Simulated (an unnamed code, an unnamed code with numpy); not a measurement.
## NaI: pressure against V/V0, fitted and tested on a withheld row

System: NaI, 2 Na and 2 I in the cell, space group I4_1/amd. Cell as run: a = 7.841, b = 7.841, c = 7.841 Å, angles 148.2, 148.2, 45.6°, 4 atoms. From the study “NaI: band edges against volume”.

Method: DFT LDA, scalar-relativistic, plane waves, PAW (unnamed code). Settings shared by all rows: cutoff 420 eV, 10×10×10 k-mesh. A parabola through the 4 points from -0.4 to 0.8 GPa with the conduction minimum at Γ gives a gap of 2.50 eV and a slope of -267 meV/GPa at zero pressure. Semilocal functionals usually give gaps that are too small, and light masses that are too light along with them. Spin–orbit coupling is left out, which can shift and split bands of the heavier elements.

Computed values, one withheld:

| V/V0 | pressure (GPa) |
| --- | --- |
| 0.85 | 2.91 |
| 0.9 | ? |
| 0.94 | 0.80 |
| 0.97 | 0.35 |
| 1.03 | -0.26 |
| 1.06 | -0.44 |

Q: What pressure should the row at V/V0 = 0.9 hold? Fit a suitable law to the other rows.

**Law.** The bulk modulus is B = −dP/d ln V, and it changes with volume, so the pressure is fitted as a parabola in u = ln(V/0.97). In symbols, P = c0 + c1 u + c2 u², with pressure in GPa.

**Fit.** Least squares on 5 rows gives c0 = 0.34711, c1 = -13.076 and c2 = 47.8852.

| V/V0 | u | computed | fit | computed − fit |
| --- | --- | --- | --- | --- |
| 0.85 | -0.13206 | 2.91 | 2.909 | 0.001 |
| 0.94 | -0.031416 | 0.80 | 0.805 | -0.005 |
| 0.97 | 0 | 0.35 | 0.347 | 0.003 |
| 1.03 | 0.060018 | -0.26 | -0.265 | 0.005 |
| 1.06 | 0.088728 | -0.44 | -0.436 | -0.004 |

At V = 0.97, where u = 0, the slope gives B = −dP/d ln V = 13.1 GPa. The fit crosses zero pressure at u = 0.0298, V = 0.9993.

**Prediction.** At V/V0 = 0.9, u = -0.074901, so the law predicts 1.595 GPa. The computed value is 1.56 GPa, 0.035 below the prediction (2.2 % of it). The row lies between fitted rows, so this is an interpolation. The miss is 8.9 times the rms residual of the fit, 0.004.

Measured cost of this study's runs, whether or not they are used above (unnamed code, LDA, NaI, 4 atoms, cutoff 420 eV), all on 4 threads of Arm Neoverse V2, shared host:

| run | k-mesh | dense mesh | runs | wall time |
| --- | --- | --- | --- | --- |
| SCF | 6×6×6 | – | 1 | 1.8 s |
| cell relaxation | 8×8×8 | – | 1 | 24 s |
| cell relaxation | 10×10×10 | – | 8 | 11 to 22 s each |
| SCF, dense-mesh levels and bands, from a saved state | 10×10×10 | 14×14×14 | 6 | 14 to 17 s each |
| SCF and states at listed k-points, from a saved state | 10×10×10 | – | 17 | 5 to 10 s each |

[Hosts, paths, dates, database ids (printed as entryN), source tags and the programs' standing remarks are cut or masked in the printed files.]
